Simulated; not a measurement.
# SrCl2 (Fm-3m): phonon inputs changed

Aim: a phonon run on SrCl2 (Fm-3m) at the usual settings, then tests of other inputs against it.

Program: an electronic-structure code. Level of theory: DFT LDA, scalar-relativistic, plane waves, norm-conserving pseudopotentials. Results are calculated unless marked as measured.

**1. Set-up**

It takes space group Fm-3m (No. 225, cubic). The conventional cell has a = 6.799 Å, b = 6.799 Å, c = 6.799 Å, α = 90.00°, β = 90.00°, γ = 90.00°. Sr has 8 Cl at 2.94 Å nearest. Cl has 4 Sr at 2.94 Å nearest. Farther neighbours and most contacts between anions are not listed.

**2. Modes at Γ**

The cell comes from relaxations at this level that are not shown. The zone centre comes first: it holds the modes that light can see, as far as symmetry allows. The response to a homogeneous field gives the Born charges and the dielectric tensor, and its change with displacement the Raman tensors.

input.yaml

```yaml
crystal:
  lattice:
    - [0.0, 3.3995957201, 3.3995957201]
    - [3.3995957201, 0.0, 3.3995957201]
    - [3.3995957201, 3.3995957201, 0.0]
  atoms:
    - { symbol: Sr, position: [0.0, 0.0, 0.0] }
    - { symbol: Cl, position: [0.25, 0.25, 0.25] }
    - { symbol: Cl, position: [0.75, 0.75, 0.75] }
kpoints:
  mp_grid: { grid: [6, 6, 6] }
hamiltonian:
  xc: lda
  pseudopotentials: { kind: nc }
scf:
  occupations: { method: fixed }
output:
  eigenvalues: true
phonons:
  method: dfpt
  dielectric: true
  rigid_motions: translations
  raman: true
```

The run is started by

```console
$ dft run input.yaml --threads 4 --pin off --max-ram 7168MiB --backend cpu --events-out ev --progress --plain --runs-dir out
```

What it wrote:

```text
Engine: dft, aarch64-unknown-linux-gnu
Pseudopotentials: kind: nc
Pseudopotential: Sr, nc, valence charge 10, recommended cutoff 925.187132 eV (normal), Sr.nc.paw (PseudoDojo's, or run here from an input of PseudoDojo's: the run reads no file of this project's for it)
Pseudopotential: Cl, nc, valence charge 7, recommended cutoff 761.918815 eV (normal), Cl.nc.paw (PseudoDojo's, or run here from an input of PseudoDojo's: the run reads no file of this project's for it)
Functional definition: SPW92
  exchange = slater_x
  correlation = pw_c
Crystal: 3 atoms, lattice volume = 78.580 Å³
Basis set: ecut = 925.187132 eV, 5029 PW (Γ), exchange–correlation on 96×96×96 points (8 copies of the dense FFT grid, shifted against one another)
Bands: 16, of which v1, the nominal top of the filled ones, is band 12 counted from 1 (11 counted from 0)
Symmetry: 48 space group operations
k-points: 46 of 216 (irreducible under 4 space group operations, time reversal used)
Non-local potential: Sr, projectors of the file, l = 0: 2, l = 1: 2, l = 2: 2
Non-local potential: Cl, projectors of the file, l = 0: 2, l = 1: 2, l = 2: 2
Initial density: superposition of atomic densities (chi_scale 0.1, normalization cell, long waves kept (reshape's long-wave potential 0.00 eV rms))
Initial wavefunctions: pseudopotential atomic-orbital guess
Functional: x = slater, c = lda
SCF iter   1: F=—  HF=-1834.005334 eV  |F-HF|=—  |Δ(HF+E_count)|=         —  Δρ=4.43e-2  dr2=2.91e0  ethr=3.10e-3  ⟨swp⟩=6.0  Hψ=4320  notcnv=0  defer=82
preconditioner: auto → none  [insulator: Δε(μ)=3.869 eV  Ē_g=13.459 eV  n_scr=14 (ndim 8)  ℏωp=19.6 eV  f_vac=0.008  ε∞_Penn≈3.1]
SCF iter   2: F=—  HF=-1832.778502 eV  |F-HF|=—  |Δ(HF+E_count)|=    1.23e0  Δρ=1.26e-2  dr2=1.80e-1  ethr=3.10e-3  ⟨swp⟩=4.5  Hψ=2207  notcnv=0  defer=40
SCF iter   3: F=—  HF=-1832.721191 eV  |F-HF|=—  |Δ(HF+E_count)|=   5.73e-2  Δρ=4.52e-3  dr2=1.49e-2  ethr=7.52e-4  ⟨swp⟩=2.3  Hψ=1121  notcnv=0  defer=84
SCF iter   4: F=—  HF=-1832.719426 eV  |F-HF|=—  |Δ(HF+E_count)|=   1.77e-3  Δρ=1.80e-3  dr2=3.59e-3  ethr=6.23e-5  ⟨swp⟩=3.0  Hψ=899  notcnv=0  defer=89
SCF iter   5: F=—  HF=-1832.718710 eV  |F-HF|=—  |Δ(HF+E_count)|=   7.16e-4  Δρ=4.23e-4  dr2=1.45e-4  ethr=1.50e-5  ⟨swp⟩=3.5  Hψ=1584  notcnv=0  defer=89
SCF iter   6: F=—  HF=-1832.718700 eV  |F-HF|=—  |Δ(HF+E_count)|=   1.01e-5  Δρ=5.20e-5  dr2=3.40e-6  ethr=6.05e-7  ⟨swp⟩=2.2  Hψ=1286  notcnv=0  defer=89
SCF iter   7: F=—  HF=-1832.718703 eV  |F-HF|=—  |Δ(HF+E_count)|=   3.34e-6  Δρ=1.01e-5  dr2=7.85e-8  ethr=1.42e-8  ⟨swp⟩=2.9  Hψ=1369  notcnv=0  defer=76
SCF iter   8: F=—  HF=-1832.718642 eV  |F-HF|=—  |Δ(HF+E_count)|=   6.11e-5  Δρ=7.45e-7  dr2=3.89e-10  ethr=3.27e-10  ⟨swp⟩=2.5  Hψ=1256  notcnv=0  defer=57
SCF iter   9: F=-1832.718642 eV  HF=-1832.718642 eV  |F-HF|=6.59e-12  |Δ(HF+E_count)|=  3.21e-11  Δρ=1.26e-7  dr2=8.59e-12  ethr=1.00e-12  ⟨swp⟩=12.0  Hψ=6688  notcnv=0
SCF 1 converged in 9 iterations: F = -1832.718642 eV  dr2 = 8.59e-12
NSCF: frozen V_eff on 2 k-points
DFPT response loops at Γ: preconditioner auto → none (the input reference at scf.mixing.eps_inf says where Resta's filter doesn't serve); β = 0.50; Broyden in place of MSR1
── the response to a field inside a basis, on 6×6×6 k-points: an SCF that follows is theirs, and a resumed run solves both again ──
Bands: 13, of which v1, the nominal top of the filled ones, is band 12 counted from 1 (11 counted from 0)
k-points: 28 of 216 (irreducible under 12 space group operations)
Initial density: handed on by an earlier stage of this run
Initial wavefunctions: pseudopotential atomic-orbital guess (no wavefunctions were taken with the density)
Eigensolver: Dense (28 Hₖ)
SCF iter   1: F=—  HF=-1832.715895 eV  |F-HF|=—  |Δ(HF+E_count)|=         —  Δρ=4.51e-5  dr2=2.05e-7  ethr=1.00e-1
preconditioner: auto → none  [insulator: Δε(μ)=5.272 eV  Ē_g=13.021 eV  n_scr=14 (ndim 8)  ℏωp=19.6 eV  f_vac=0.070  ε∞_Penn≈3.3]
SCF iter   2: F=—  HF=-1832.715895 eV  |F-HF|=—  |Δ(HF+E_count)|=   2.91e-7  Δρ=2.27e-5  dr2=5.14e-8  ethr=8.55e-10
SCF iter   3: F=—  HF=-1832.715895 eV  |F-HF|=—  |Δ(HF+E_count)|=   1.00e-7  Δρ=3.76e-7  dr2=1.21e-10  ethr=2.14e-10
SCF iter   4: F=-1832.715895 eV  HF=-1832.715895 eV  |F-HF|=4.55e-12  |Δ(HF+E_count)|=  3.52e-11  Δρ=9.96e-8  dr2=8.64e-12  ethr=1.00e-12
SCF 1 converged in 4 iterations: F = -1832.715895 eV  dr2 = 8.64e-12
DFPT response loops at Γ: mixed as the last ones told, above
DFPT response loops at Γ: mixed as the last ones told, above
DFPT response loops at Γ: mixed as the last ones told, above
SCF converged after 9 iterations
Free energy (F): -1832.718642 eV
Harris-Foulkes:  -1832.718642 eV  (|F-HF|=6.59e-12)
Internal energy: -1832.718642 eV  (E = F + TS)
E sigma→0 (E₀):  -1832.718642 eV
Fermi energy:    3.676386 eV
--- Per-component energies (eV) ---
  E_band       = -133.811862
  E_kinetic    = 554.910801
  E_local      = -1168.467005  (includes V_loc(G=0)·N_el)
  E_nonlocal   = 264.480985
  E_hartree    = 300.518157
  E_xc         = -472.008769
  E_vxc        = -385.772926  (∫ρ·V_xc dr)
  E_ewald      = -1312.152811
  E_smearing   = -0.000000  (= −TS)
  E_closure    = 0.000000  (closes the sum)
  Σ components = -1832.718642   (vs F -1832.718642, Δ=0.00e0)
--- Band table (eV; the first three rows and the last of 46) ---
  k-point 0: bands = [... 8 lower, 1.2094, 3.3001, 3.3001, 3.3001, 8.8532, 9.4572, 9.4572, 12.4353]
  k-point 1: bands = [... 8 lower, 1.4387, 2.9332, 3.1216, 3.1216, 9.4918, 9.7147, 9.7147, 11.5324]
  k-point 2: bands = [... 8 lower, 1.8709, 2.3271, 2.7443, 2.7443, 10.0937, 10.0937, 10.3092, 11.7410]
  k-point 45: bands = [... 8 lower, 2.1700, 2.3356, 3.2044, 3.2996, 9.6163, 10.4926, 11.0037, 11.1686]
--- Phonons (Γ-DFPT): 2 representative perturbations + reference, on 46 of 216 k-points (Σ response iterations 6) ---
  k mesh reduced under 4 symmetry operations, with k and −k counted as one. Each operation leaves every solved perturbation unchanged. A smaller set is not considered because the run solves the response to a homogeneous field
  ASR residual: 1.323e-4 → 0.000e0 eV/Å²; symmetrization residual: 1.819e-6 eV/Å²
  ASR residual per site (eV/Å²): 1.32e-4 1.27e-4 1.27e-4
  Γ frequencies (cm⁻¹): 0.00 0.00 0.00 155.32 155.32 155.32 191.53 191.53 191.53
  ε∞ (high-frequency dielectric tensor):
        3.129418    -0.000000    -0.000000
        0.000000     3.129418     0.000000
       -0.000000    -0.000000     3.129418
  ε⁰ (static dielectric tensor: ions relaxed, cell fixed):
        7.232696    -0.000000    -0.000000
       -0.000000     7.232696     0.000000
       -0.000000     0.000000     7.232696
  ε⁰ − ε∞ (ionic part):
        4.103279    -0.000000    -0.000000
       -0.000000     4.103279     0.000000
       -0.000000     0.000000     4.103279
  softest optical mode at Γ: 155.32 cm⁻¹; the repairs (sum rule, projections) moved no ω² at Γ by more than (1.05 cm⁻¹)²
  Born effective charges Z* (e; rows j = field, columns β = displacement):
    site 0:
         2.48893   -0.00000   -0.00000
         0.00000    2.48893    0.00000
         0.00000   -0.00000    2.48893
    site 1:
        -1.24447    0.00000    0.00000
        -0.00000   -1.24447   -0.00000
         0.00000    0.00000   -1.24447
    site 2:
        -1.24447   -0.00000    0.00000
        -0.00000   -1.24447   -0.00000
         0.00000    0.00000   -1.24447
  Z* charge neutrality: 1.476e-5 e pre-enforcement
  k-mesh period / interband length: 28.8 Å / 1.32 Å = 21.78 at k = (0.0000, 0.0000, 0.0000), direct gap 5.553 eV — 14 or more, which is no proof of convergence
  Raman tensors (in the event stream and the table raman_tensors.tsv): an entry may err by 1.1e-3 Å², one of the second-order susceptibility by 4.3e-20 pm/V (basis, points and sum rule); their sum over the sites missed zero by 6.476e-17 Å² ahead of its enforcement
  optical modes at Γ without the LO–TO term, one row a degenerate level:
      ω (cm⁻¹)  modes    IR ((D/Å)²/amu)  static Raman (Å⁴/amu)  depolarisation
        155.32      3            10.9407                 0.0000               —
        191.53      3             0.0000                10.7552           0.750
  optical modes at Γ + LO–TO along q̂ = [1.0000, 0.0000, 0.0000]:
      ω (cm⁻¹)  modes    IR ((D/Å)²/amu)  static Raman (Å⁴/amu)  depolarisation
        155.32      2             7.2938                 0.0000               —
        191.53      3             0.0000                10.7552           0.750
        236.12      1             3.6469                 0.0000               —
  optical modes at Γ + LO–TO along q̂ = [0.0000, 1.0000, 0.0000]:
      ω (cm⁻¹)  modes    IR ((D/Å)²/amu)  static Raman (Å⁴/amu)  depolarisation
        155.32      2             7.2938                 0.0000               —
        191.53      3             0.0000                10.7552           0.750
        236.12      1             3.6469                 0.0000               —
  optical modes at Γ + LO–TO along q̂ = [0.0000, 0.0000, 1.0000]:
      ω (cm⁻¹)  modes    IR ((D/Å)²/amu)  static Raman (Å⁴/amu)  depolarisation
        155.32      2             7.2938                 0.0000               —
        191.53      3             0.0000                10.7552           0.750
        236.12      1             3.6469                 0.0000               —
```

The job ended after 1.9 min (4 threads of Arm Neoverse V1, shared host; peak memory 1.4 GiB).

Numbers from this step:

- gap on the k-mesh: 5.103 eV
- volume per atom: 26.19 Å³
- sum-rule residual before enforcement: 1.32e-4 eV/Å²
- miss of the charge sum rule: 1.48e-5 e
- point group: m-3m
- highest optical mode at the zone centre (no LO-TO term): 191.5 cm⁻¹
- lowest optical zone-centre mode: 155.3 cm⁻¹
- mean high-frequency dielectric constant: 3.129
- largest Born charge (third of the trace): 2.489 e
- mean static dielectric constant: 7.233
- top of the zone-centre spectrum with the field: 236.1 cm⁻¹

Without the LO-TO term. Patterns of degenerate modes are one choice out of their space. The modes at Γ (shares of kinetic energy by element, %):

| mode | frequency (cm⁻¹) | symmetry | Sr % | Cl % |
| --- | --- | --- | --- | --- |
| 1 | 0.0 | acoustic | 55 | 45 |
| 2 | 0.0 | acoustic | 55 | 45 |
| 3 | 0.0 | acoustic | 55 | 45 |
| 4 | 155.3 | T1u | 45 | 55 |
| 5 | 155.3 | T1u | 45 | 55 |
| 6 | 155.3 | T1u | 45 | 55 |
| 7 | 191.5 | T2g | 0 | 100 |
| 8 | 191.5 | T2g | 0 | 100 |
| 9 | 191.5 | T2g | 0 | 100 |

Displacements in mode 6 (155.3 cm⁻¹), the largest set to 1:
```
Sr1  0.81  0.00  0.00
Cl2 -1.00  0.00  0.00
Cl3 -1.00  0.00  0.00
```

Displacements in mode 9 (191.5 cm⁻¹), the largest set to 1:
```
Sr1  0.00  0.00  0.00
Cl2  0.22  0.06 -1.00
Cl3 -0.22 -0.06  1.00
```

Before it was imposed, the acoustic sum rule was missed by 1.3e-4 eV/Å² and the charge sum rule by 1.5e-5 e. Small misses are needed for a sound result but don't prove that mesh and cutoff are converged. The lowest optical mode is real, 155 cm⁻¹.

**3. Phonons on a q mesh**

Stability and thermal properties need the whole zone. Linear response on a 2×2×2 q mesh gives force constants as far as a supercell of that size would, and the tensors from the zone-centre run are typed in so that the long-range dipole term is interpolated apart.

input.yaml, the sections that differ from step 2:

```yaml
phonons:
  method: dfpt
  qmesh: [2, 2, 2]
  temperatures: { t_max: 1000, t_step: 50 }
  qpath:
    path:
      - [[0.0, 0.0, 0.0], [0.5, 0.0, 0.5], [0.625, 0.25, 0.625]]
      - [[0.375, 0.375, 0.75], [0.0, 0.0, 0.0], [0.5, 0.5, 0.5], [0.5, 0.25, 0.75], [0.5, 0.0, 0.5]]
    npoints: 10
  non_analytic_term:
    high_frequency_dielectric_tensor: [[3.1294, 0.0, 0.0], [0.0, 3.1294, 0.0], [0.0, 0.0, 3.1294]]
    born_effective_charges:
      - { species: Sr, tensor: [[2.4889, 0.0, 0.0], [0.0, 2.4889, 0.0], [0.0, 0.0, 2.4889]] }
      - { species: Cl, tensor: [[-1.2445, 0.0, 0.0], [0.0, -1.2445, 0.0], [0.0, 0.0, -1.2445]] }
      - { species: Cl, tensor: [[-1.2445, 0.0, 0.0], [0.0, -1.2445, 0.0], [0.0, 0.0, -1.2445]] }
    source: "zone-centre run at this cell"
# crystal, kpoints, hamiltonian, scf, output: as in step 2
```

What it wrote:

```text
Warning: phonons: the dynamical matrix that this run interpolates holds no multipole term above the dipole-dipole one, and a site of this crystal is no centre of inversion, so its interpolated transverse optical and acoustic branches and sound speeds can stay off near Gamma, and the density of states and the thermodynamics with them. What a run solves at a wave vector of phonons.qpoints, Gamma apart, where the deck admits one, is free of this, and under fd what a larger phonons.supercell samples
[...]
Crystal: 3 atoms, lattice volume = 78.580 Å³
Basis set: ecut = 925.187132 eV, 5029 PW (Γ), exchange–correlation on 96×96×96 points (8 copies of the dense FFT grid, shifted against one another)
Bands: 16, of which v1, the nominal top of the filled ones, is band 12 counted from 1 (11 counted from 0)
Symmetry: 48 space group operations
k-points: 16 of 216
[...]
SCF iter   1: F=—  HF=-1834.005296 eV  |F-HF|=—  |Δ(HF+E_count)|=         —  Δρ=4.42e-2  dr2=2.91e0  ethr=3.10e-3  ⟨swp⟩=6.0  Hψ=1483  notcnv=0  defer=28
[...]
SCF iter   9: F=-1832.718642 eV  HF=-1832.718642 eV  |F-HF|=5.46e-12  |Δ(HF+E_count)|=  2.82e-11  Δρ=1.18e-7  dr2=7.65e-12  ethr=1.00e-12  ⟨swp⟩=9.7  Hψ=2441  notcnv=0
SCF 1 converged in 9 iterations: F = -1832.718642 eV  dr2 = 7.65e-12
NSCF: frozen V_eff on 16 k-points
[...]
DFPT response loops at q = (0, 0, 0) (fractional): preconditioner auto → none (the input reference at scf.mixing.eps_inf says where Resta's filter doesn't serve); β = 0.50; Broyden in place of MSR1
[...]
SCF converged after 9 iterations
Free energy (F): -1832.718642 eV
[...]
Internal energy: -1832.718642 eV  (E = F + TS)
E sigma→0 (E₀):  -1832.718642 eV
Fermi energy:    3.676386 eV
[...]
--- Band table (eV; the first three rows and the last of 16) ---
  k-point 0: bands = [... 8 lower, 1.2094, 3.3001, 3.3001, 3.3001, 8.8532, 9.4572, 9.4572, 12.4353]
  k-point 1: bands = [... 8 lower, 1.4387, 2.9332, 3.1216, 3.1216, 9.4918, 9.7147, 9.7147, 11.5324]
  k-point 2: bands = [... 8 lower, 1.8709, 2.3271, 2.7443, 2.7443, 10.0937, 10.0937, 10.3092, 11.7410]
  k-point 15: bands = [... 8 lower, 1.9170, 2.7186, 3.2685, 3.5931, 9.3047, 10.7628, 10.8093, 11.0919]
--- Phonons (Γ-DFPT): 2 representative perturbations + reference (Σ response iterations 6) ---
  ASR residual: 1.563e-4 → 0.000e0 eV/Å²; symmetrization residual: 1.569e-6 eV/Å²
  ASR residual per site (eV/Å²): 1.51e-4 1.56e-4 1.56e-4
  Γ frequencies (cm⁻¹): 0.00 0.00 0.00 155.32 155.32 155.32 191.53 191.53 191.53
--- Phonons (arbitrary-q DFPT): 3 irreducible q on the 2×2×2 mesh ---
  q = [0.0000, 0.0000, 0.0000] (star 1, of the zone-centre solve; hermiticity 9.03e-7, symmetrization 1.77e-14): -0.00 -0.00 -0.00 155.32 155.32 155.32 191.53 191.53 191.53
  q = [0.0000, 0.0000, -0.5000] (star 4, 2 solved perturbations on 68 of 216 k-point pairs; hermiticity 9.59e-7, symmetrization 4.52e-8, the responses' own estimated error 1.3e-4 eV/Å²): 69.14 69.14 140.14 168.35 168.35 172.61 172.95 172.95 185.69
  q = [0.0000, -0.5000, -0.5000] (star 3, 4 solved perturbations in 152 linear systems a pass and spin channel, the states on 46 of 216 k-point pairs; hermiticity 4.97e-7, symmetrization 6.59e-9, the responses' own estimated error 1.3e-4 eV/Å²): 84.25 84.25 90.12 116.04 116.04 158.70 200.74 200.74 216.83
  sum rule: each row above includes the acoustic sum rule's correction from the zone centre's row sums; it moved no ω² by more than (1.09 cm⁻¹)²
  mesh force constants: q→R imaginary residual 2.97e-17; ASR residual 1.563e-4 → 0.000e0 eV/Å²; symmetrization residual 4.441e-15 eV/Å²
  interpolated dispersion: 63 rows × 9 modes
  density of states and harmonic sums: on the 16×16×16 q-mesh, interpolated from the force constants of a 2×2×2 supercell (with the dipole–dipole term of supplied tensors)
  largest difference from the sums on the solved wave vectors: F 7.75e-2 eV, S 1.10e-4 and C_V 3.22e-5 eV/K
  zero-point energy: 0.080213 eV/cell   skipped modes (ω ≤ 0): 3   left out of the sums: 8.14e-5 of the cell's modes: C_V's classical limit lies that fraction below 3 k_B per atom; for a crystal, a wire or a layer, F and S can be off by more, and a phonons.interpolated_qmesh denser along its periods is the remedy for the sampling
```

Run time: 34 s. Hardware: 4 threads; peak memory 0.83 GiB; 2.2 min of CPU time.

This step gave:

| Quantity | Value |
| --- | --- |
| sum-rule residual before enforcement | 1.56e-4 eV/Å² |
| lowest frequency on the path | 0 cm⁻¹ |
| highest frequency on the path or at a solved wavevector | 236.1 cm⁻¹ |
| mean frequency | 143.8 cm⁻¹ |
| Debye temperature (second moment) | 282 K |
| logarithmic mean frequency | 133.7 cm⁻¹ |
| lowest mode on the q mesh (acoustic modes at Γ apart) | 69.14 cm⁻¹ |
| zero-point energy per atom | 26.74 meV |
| heat capacity at 300 K | 23.88 J/(mol atoms K) |
| vibrational entropy at 300 K | 36.56 J/(mol atoms K) |

Frequencies (cm⁻¹) solved at each irreducible wavevector; negative means imaginary. Frequencies by wavevector, by row:

| q in reciprocal lattice units | star | mode 1 | mode 2 | mode 3 | mode 4 | mode 5 | mode 6 | mode 7 | mode 8 | mode 9 |
| --- | --- | --- | --- | --- | --- | --- | --- | --- | --- | --- |
| 0 0 0 | 1 | 0 | 0 | 0 | 155.3 | 155.3 | 155.3 | 191.5 | 191.5 | 191.5 |
| 0 0 -0.5 | 4 | 69.1 | 69.1 | 140.1 | 168.3 | 168.3 | 172.6 | 172.9 | 172.9 | 185.7 |
| 0 -0.5 -0.5 | 3 | 84.2 | 84.2 | 90.1 | 116 | 116 | 158.7 | 200.7 | 200.7 | 216.8 |

Symmetry leaves 3 wavevectors to solve. The lowest mode among them, the acoustic zeros apart, lies at q = (0, 0, -0.5) and is real, 69.1 cm⁻¹.

**4. Test: Raman by displacements**

The change under test: Raman by displacements. Against the base run the input also has its own field response in place of the typed tensors and a cap on SCF iterations.

input.yaml, the sections that differ from step 3:

```yaml
scf:
  occupations: { method: fixed }
  max_iter: 80
phonons:
  method: fd
  dielectric: true
  rigid_motions: translations
  supercell: [1, 1, 1]
  raman: true
# crystal, kpoints, hamiltonian, output: as in step 3
```

What it wrote:

```text
Error: invalid value for `phonons.raman`: set with method: fd — Raman tensors are formed of the response to a field inside a basis, which finite displacements do not solve; remove raman or use method: dfpt
```

It took 0.01 s on 4 threads; peak memory 0.15 GiB.

The input was rejected at the start.

The program's message: “Error: invalid value for `phonons.raman`: set with method: fd — Raman tensors are formed of the response to a field inside a basis, which finite displacements do not solve; remove raman or use method: …”

The fault put into the input: Raman tensors asked of finite displacements.

(Continued in part 2 of 2.)

[Logs are printed without paths, hosts, clocks, repeated set-up lines and the standing remarks that a program may print on its own settings, such as how far it seeks lower states.]

[Hosts, paths, dates, database ids (printed as entryN), source tags and the programs' standing remarks are cut or masked in the printed files.]
